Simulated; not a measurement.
# NaBi (P4/mmm): coupling and resistivity by level of theory, part 2 of 3

Each step names its level of theory.

So far. Step 5 (Electron–phonon run: LDA at its own relaxed cell …): The run stops because a mode is imaginary on the scattering mesh, where no scattering rate is defined; denser k meshes, other smearings and, between solved wavevectors, finer q meshes show whether the instability is real.

### Step 6. Relaxing tightly for phonons (PBEsol, PseudoDojo norm-conserving pseudopotentials)

The cell is relaxed at this level, with tight thresholds.

This step: DFT PBEsol, scalar-relativistic, plane waves, PseudoDojo norm-conserving pseudopotentials.

Input file input.yaml:

```yaml
crystal:
  lattice:
    - [3.3819289165, 0.0, 0.0]
    - [0.0, 3.3819289165, 0.0]
    - [0.0, 0.0, 4.8416274914]
  atoms:
    - { symbol: Na, position: [0.5, 0.5, 0.5] }
    - { symbol: Bi, position: [0.0, 0.0, 0.0] }
kpoints:
  mp_grid: { grid: [8, 8, 6] }
hamiltonian:
  xc: pbesol
  pseudopotentials: { kind: nc, accuracy: standard }
scf:
  occupations: { method: methfessel_paxton, width: 0.2 }
output:
  forces: true
  stress: true
  eigenvalues: true
relax:
  adjacent_minimum: "off"
  f_tol: 0.001
  max_steps: 60
  cell: { stress_tol: 0.01 }
```

Launch:

```sh
$ dft run input.yaml --threads 16 --pin off --max-ram 92160MiB --backend cuda --events-out ev --progress --plain --runs-dir out --max-vram 78GiB
```

Numbers of over 12 decimals in the logs are rounded to 6 here.

Output:

```text
[the first part of the log is left out]
  E_kinetic    = 1818.857456
  E_local      = -2590.424419  (includes V_loc(G=0)·N_el)
  E_nonlocal   = -819.555637
  E_hartree    = 928.529349
  E_xc         = -761.799854
  E_vxc        = -580.237673  (∫ρ·V_xc dr)
  E_ewald      = -2040.608846
  E_smearing   = -0.001319  (= −TS)
  E_closure    = -0.000000  (closes the sum)
  Σ components = -3465.003270   (vs F -3465.003270, Δ=0.00e0)
[...]
--- Stress (GPa, compression-positive) ---
       -0.008072       0.000000       0.000000
        0.000000      -0.008072       0.000000
        0.000000       0.000000      -0.007119
  P = ⅓ Tr σ = -0.0078 GPa (-0.078 kbar)
--- Band table (eV; the first three rows and the last of 60) ---
[...]
--- Relaxed structure (2 steps of the walk, 2 accepted, 1 SCFs on fresh bases) ---
[...]
cell:  # Å, volume = 55.3144 Å³
    - [3.380352, 0, 0.0]
    - [0, 3.380352, 0.0]
    - [0.0, 0.0, 4.840769]
  atoms:
    - { symbol: Na, position: [0.5, 0.5, 0.5] }
    - { symbol: Bi, position: [0, 0, 0.0] }
```

The job ended after 1.9 s (1 × NVIDIA GB200 with 16 threads of Arm Neoverse V2, shared host; peak memory 1 GiB; 4.7 s of CPU time).

Little changed from the start: no atom moved by 0.005 Å and no cell edge by 0.1 %.

This step gave:

```yaml
pressure: -0.007754 GPa
volume_per_atom: 27.66 Å³/atom
```

The largest force is now zero by symmetry and the largest stress component 0.0081 GPa, small enough for phonons.

### Step 7. Coupling and resistivity: PseudoDojo files

Another set of potentials is tried, at its own relaxed cell, which can differ from that of the runs before.

Input file input.yaml:

```yaml
crystal:
  lattice:
    - [3.3803515227, 0.0, 0.0]
    - [0.0, 3.3803515227, 0.0]
    - [0.0, 0.0, 4.8407688716]
  atoms:
    - { symbol: Na, position: [0.5, 0.5, 0.5] }
    - { symbol: Bi, position: [0.0, 0.0, 0.0] }
kpoints:
  mp_grid: { grid: [12, 12, 9] }
hamiltonian:
  xc: pbesol
  pseudopotentials: { kind: nc, accuracy: standard }
scf:
  occupations: { method: methfessel_paxton, width: 0.2 }
output:
  eigenvalues: true
phonons:
  method: dfpt
  qmesh: [4, 4, 3]
  temperatures: { t_max: 1000, t_step: 50 }
  qpath:
    path:
      - [[0.0, 0.0, 0.0], [0.0, 0.5, 0.0], [0.5, 0.5, 0.0], [0.0, 0.0, 0.0], [0.0, 0.0, 0.5], [0.0, 0.5, 0.5], [0.5, 0.5, 0.5], [0.0, 0.0, 0.5]]
      - [[0.0, 0.5, 0.0], [0.0, 0.5, 0.5]]
    npoints: 6
  electrical_resistivity:
    mesh: [16, 16, 12]
    temperatures: [20.0, 50.0, 80.0, 100.0, 150.0, 200.0, 273.0, 300.0, 400.0, 500.0, 600.0, 800.0]
  superconductivity: { mesh: [16, 16, 12], eliashberg_equations: false }
```

Output:

```text
[the first part of the log is left out]
  E_vxc        = -580.239833  (∫ρ·V_xc dr)
  E_ewald      = -2040.608846
  E_smearing   = 0.000929  (= −TS)
  E_closure    = -0.000000  (closes the sum)
  Σ components = -3464.997745   (vs F -3464.997745, Δ=0.00e0)
--- Band table (eV; the first three rows and the last of 140) ---
  k-point 0: bands = ["-44.2961", "-16.3916", "-16.3790", "-16.3790", "-14.7533", "-14.5562", "-14.5377", "-14.4942", "-14.4942", "-4.1331", "5.8745", "8.3811", "10.9304", "10.9304", "14.2163", "14.7491"]
  k-point 1: bands = ["-44.2961", "-16.3920", "-16.3791", "-16.3791", "-14.7532", "-14.5558", "-14.5377", "-14.4941", "-14.4941", "-4.1118", "5.4015", "9.0623", "10.9498", "10.9498", "14.2618", "14.8129"]
  k-point 2: bands = ["-44.2961", "-16.3930", "-16.3794", "-16.3794", "-14.7532", "-14.5545", "-14.5376", "-14.4940", "-14.4940", "-4.0566", "4.6294", "10.4592", "11.0000", "11.0000", "14.3853", "15.0043"]
  k-point 139: bands = ["-44.2909", "-16.4279", "-16.4279", "-16.3822", "-14.6659", "-14.5522", "-14.5522", "-14.4425", "-14.4354", "-0.8143", "5.5059", "5.5059", "7.7802", "10.8962", "11.5426", "11.5426"]
--- Phonons (Γ-DFPT): 4 representative perturbations + reference (Σ response iterations 20) ---
  ASR residual: 2.279e-2 → 0.000e0 eV/Å²; symmetrization residual: 7.077e-12 eV/Å²
  ASR residual per site (eV/Å²): 2.28e-2 3.19e-5
  Γ frequencies (cm⁻¹): 0.00 0.00 0.00 103.62 103.62 164.22
--- Phonons (arbitrary-q DFPT): 12 irreducible q on the 4×4×3 mesh ---
  q = [0.0000, 0.0000, 0.0000] (star 1, of the zone-centre solve; hermiticity 6.83e-12, symmetrization 3.54e-15): -0.00 0.00 0.00 103.62 103.62 164.22
  q = [0.0000, 0.0000, 0.3333] (star 2, 4 solved perturbations in 693 linear systems a pass and spin channel, the states on 252 of 1296 k-point pairs; hermiticity 5.47e-12, symmetrization 1.49e-12): 26.86 26.86 51.45 98.16 98.16 160.92
  q = [0.0000, 0.2500, 0.0000] (star 4, 6 solved perturbations in 1260 linear systems a pass and spin channel, the states on 420 of 1296 k-point pairs; hermiticity 3.54e-12, symmetrization 1.34e-13): 28.68 35.61 64.66 96.36 139.95 156.60
  q = [0.0000, 0.2500, 0.3333] (star 8, 6 solved perturbations in 2268 linear systems a pass and spin channel, the states on 756 of 1296 k-point pairs; hermiticity 3.05e-12, symmetrization 1.31e-13): 37.89 47.03 59.91 93.19 138.83 157.34
  q = [0.0000, -0.5000, 0.0000] (star 2, 6 solved perturbations in 735 linear systems a pass and spin channel, the states on 245 of 1296 k-point pairs; hermiticity 3.31e-13, symmetrization 8.97e-14): 41.82 49.41 56.33 86.74 145.15 172.83
  q = [0.0000, -0.5000, 0.3333] (star 4, 6 solved perturbations in 1323 linear systems a pass and spin channel, the states on 441 of 1296 k-point pairs; hermiticity 1.98e-12, symmetrization 8.96e-14): 44.72 50.25 52.14 87.45 152.62 170.99
  q = [0.2500, 0.2500, 0.0000] (star 4, 4 solved perturbations in 1110 linear systems a pass and spin channel, the states on 390 of 1296 k-point pairs; hermiticity 2.25e-12, symmetrization 4.91e-13): 49.31 59.12 70.27 137.14 137.29 151.58
  q = [0.2500, 0.2500, 0.3333] (star 8, 4 solved perturbations in 1998 linear systems a pass and spin channel, the states on 702 of 1296 k-point pairs; hermiticity 1.62e-11, symmetrization 5.12e-13): 54.39 60.41 65.06 134.10 137.51 153.40
  q = [0.2500, -0.5000, 0.0000] (star 4, 6 solved perturbations in 1260 linear systems a pass and spin channel, the states on 420 of 1296 k-point pairs; hermiticity 6.16e-12, symmetrization 1.47e-13): -10.40 59.73 61.04 130.37 144.03 168.95
  q = [0.2500, -0.5000, 0.3333] (star 8, 6 solved perturbations in 2268 linear systems a pass and spin channel, the states on 756 of 1296 k-point pairs; hermiticity 4.52e-12, symmetrization 2.08e-13): -19.77 55.10 64.46 129.61 146.56 166.97
  q = [-0.5000, -0.5000, 0.0000] (star 1, 4 solved perturbations in 385 linear systems a pass and spin channel, the states on 140 of 1296 k-point pairs; hermiticity 8.91e-12, symmetrization 1.28e-12): 48.27 48.27 61.22 142.67 162.86 162.86
  q = [-0.5000, -0.5000, 0.3333] (star 2, 4 solved perturbations in 693 linear systems a pass and spin channel, the states on 252 of 1296 k-point pairs; hermiticity 3.39e-12, symmetrization 1.25e-12): 51.72 51.72 62.01 141.18 161.68 161.68
  sum rule: each row above includes the acoustic sum rule's correction from the zone centre's row sums; it moved no ω² by more than (16.42 cm⁻¹)²
  mesh force constants: q→R imaginary residual 8.21e-48; ASR residual 2.279e-2 → 0.000e0 eV/Å²; symmetrization residual 8.882e-16 eV/Å²
  interpolated dispersion: 50 rows × 6 modes
  density of states and harmonic sums: on the 20×20×15 q-mesh, interpolated from the force constants of a 4×4×3 supercell (no non-analytic term)
  largest difference from the sums on the solved wave vectors: F 8.16e-2 eV, S 1.06e-4 and C_V 2.44e-5 eV/K
  zero-point energy: 0.035103 eV/cell   skipped modes (ω ≤ 0): 23, of them read as no rigid motion or as one in doubt: 20 (3.000e-2 modes/cell left out, lowest -22.00 cm⁻¹)   left out of the sums: 5.08e-3 of the cell's modes: C_V's classical limit lies that fraction below 3 k_B per atom; for a crystal, a wire or a layer, F and S can be off by more, and a phonons.interpolated_qmesh denser along its periods is the remedy for the sampling
```

Run time: 26 s. Hardware: 1 × NVIDIA GB200 with 16 threads; peak memory 2.9 GiB.

The run ended with an error.

The program's message: “electrical resistivity: the mode of lowest frequency at the wavevector [0.2500, -0.5000, -0.5000] is imaginary, -22.10 cm⁻¹ (written negative): the force constants describe an unstable lattice; relax …”

The run stops because a mode is imaginary on the scattering mesh, where no scattering rate is defined; denser k meshes, other smearings and, between solved wavevectors, finer q meshes show whether the instability is real.

### Step 8. Coupling and resistivity: finite displacements

Finite displacements in a supercell are the other road to force constants and couplings; here with the base functional.

This step: DFT PBEsol, scalar-relativistic, plane waves, PAW; PAW set soft_1.

input.yaml, as its differences from that of step 7:

```diff
@@ -2,5 +2,5 @@
   lattice:
-    - [3.3803515227, 0.0, 0.0]
-    - [0.0, 3.3803515227, 0.0]
-    - [0.0, 0.0, 4.8407688716]
+    - [3.3817326443, 0.0, 0.0]
+    - [0.0, 3.3817326443, 0.0]
+    - [0.0, 0.0, 4.8411484311]
   atoms:
@@ -12,3 +12,3 @@
   xc: pbesol
-  pseudopotentials: { kind: nc, accuracy: standard }
+  pseudopotentials: { kind: paw, paw: { folder: soft_1 }, xc_functional: pbe }
 scf:
@@ -18,4 +18,4 @@
 phonons:
-  method: dfpt
-  qmesh: [4, 4, 3]
+  method: fd
+  supercell: [4, 4, 3]
   temperatures: { t_max: 1000, t_step: 50 }
```

Output:

```text
[the first part of the log is left out]
[...]
Crystal: 2 atoms, lattice volume = 55.364 Å³
Basis set: ecut = 420 eV, 1065 PW (Γ), exchange–correlation on 48×48×72 points (8 copies of the dense FFT grid, shifted against one another)
Bands: 16, of which v1, the nominal top of the filled ones, is band 12 counted from 1 (11 counted from 0)
Symmetry: 16 space group operations
k-points: 140 of 1296
[...]
iter 1 solved again at ethr=1.26e-7 eV; its pass at ethr=3.10e-3 eV (dr2=3.02e-5 eV) is discarded
SCF iter   1: F=—  HF=-13720.978293 eV  |F-HF|=—  |Δ(HF+E_count)|=         —  Δρ=4.87e-7  dr2=9.95e-11  ethr=1.26e-7  ⟨swp⟩=3.5  Hψ=18225  notcnv=0
eigensolver tolerance schedule: the retry pair's looser diagonalisation over-reported the residual by 303970.56 of it (diagonalisation noise at an unbounded share of the residual, at the tolerance the schedule requests for it); recorded, not acted on — ethr = c·dr2/N_el stays at c = 1.0e-1
preconditioner: auto → Kerker (q_TF=auto, 2.373 Å⁻¹)  [metal: Δε(μ)=0.039 eV  Ē_g=9.380 eV  σ=0.200 eV  W_gap=0.16  n_scr=14 (ndim 8)  ℏωp=12.2 eV  f_vac=0.000  D(μ)=0.68/eV (n_scr^D=2)]
SCF iter   2: F=-13720.978274 eV  HF=-13720.978274 eV  |F-HF|=2.00e-11  |Δ(HF+E_count)|=   1.88e-5  S|Δr|=    0.00e0  Δρ=2.37e-7  dr2=1.91e-11  ethr=1.00e-12  ⟨swp⟩=6.9  Hψ=11771  notcnv=0
SCF 2 converged in 2 iterations: F = -13720.978274 eV  dr2 = 1.91e-11
[...]
phonons: the bands overlap, so this run is a metal and interpolates without the dipole-dipole term. If the crystal is really an insulator or semiconductor, its LO-TO splitting is missing
[...]
SCF 3 converged in 10 iterations: F = -658606.957154 eV  dr2 = 1.36e-12
[...]
SCF 4 converged in 10 iterations: F = -658606.957156 eV  dr2 = 1.77e-12
[...]
SCF 5 converged in 6 iterations: F = -658606.957156 eV  dr2 = 2.02e-12
[...]
SCF converged after 2 iterations
[...]
--- Phonons: 3 displaced members + reference (amplitude 0.0025 Å, Σ member SCF iterations 26) ---
  symmetry images taken by strict's conditions (phonons.symmetry_images: auto; settled by the scattering of the electrons by the phonons, which is asked for)
  ASR residual: 2.043e-4 → 0.000e0 eV/Å²; symmetrization residual: 3.761e-5 eV/Å²
  largest component of a force at the reference: 4.3e-27 eV/Å
  ASR residual per site (eV/Å²): 1.14e-4 2.04e-4
  Γ frequencies (cm⁻¹): 0.00 0.00 0.00 103.69 103.69 164.19
  density of states and harmonic sums: on the 20×20×15 q-mesh, interpolated from the force constants of a 4×4×3 supercell (no non-analytic term)
  largest difference from the sums on the solved wave vectors: F 8.07e-2 eV, S 1.04e-4 and C_V 2.39e-5 eV/K
  zero-point energy: 0.035064 eV/cell   skipped modes (ω ≤ 0): 27, of them read as no rigid motion or as one in doubt: 24 (3.600e-2 modes/cell left out, lowest -23.95 cm⁻¹)   left out of the sums: 6.08e-3 of the cell's modes: C_V's classical limit lies that fraction below 3 k_B per atom; for a crystal, a wire or a layer, F and S can be off by more, and a phonons.interpolated_qmesh denser along its periods is the remedy for the sampling
```

The job ended after 27 s (1 × NVIDIA GB200 with 16 threads; peak memory 11 GiB).

The run ended with an error.

The program's message: “electrical resistivity: the mode of lowest frequency at the wavevector [0.2500, -0.5000, -0.5000] is imaginary, -24.04 cm⁻¹ (written negative): the force constants describe an unstable lattice; relax …”

The run stops because a mode is imaginary on the scattering mesh, where no scattering rate is defined; denser k meshes, other smearings and, between solved wavevectors, finer q meshes show whether the instability is real.

(Part 2 of 3 ends here.)

[Logs are printed without paths, hosts, clocks, repeated set-up lines and the standing remarks that a program may print on its own settings, such as how far it seeks lower states.]

[Hosts, paths, dates, database ids (printed as entryN), source tags and the programs' standing remarks are cut or masked in the printed files.]
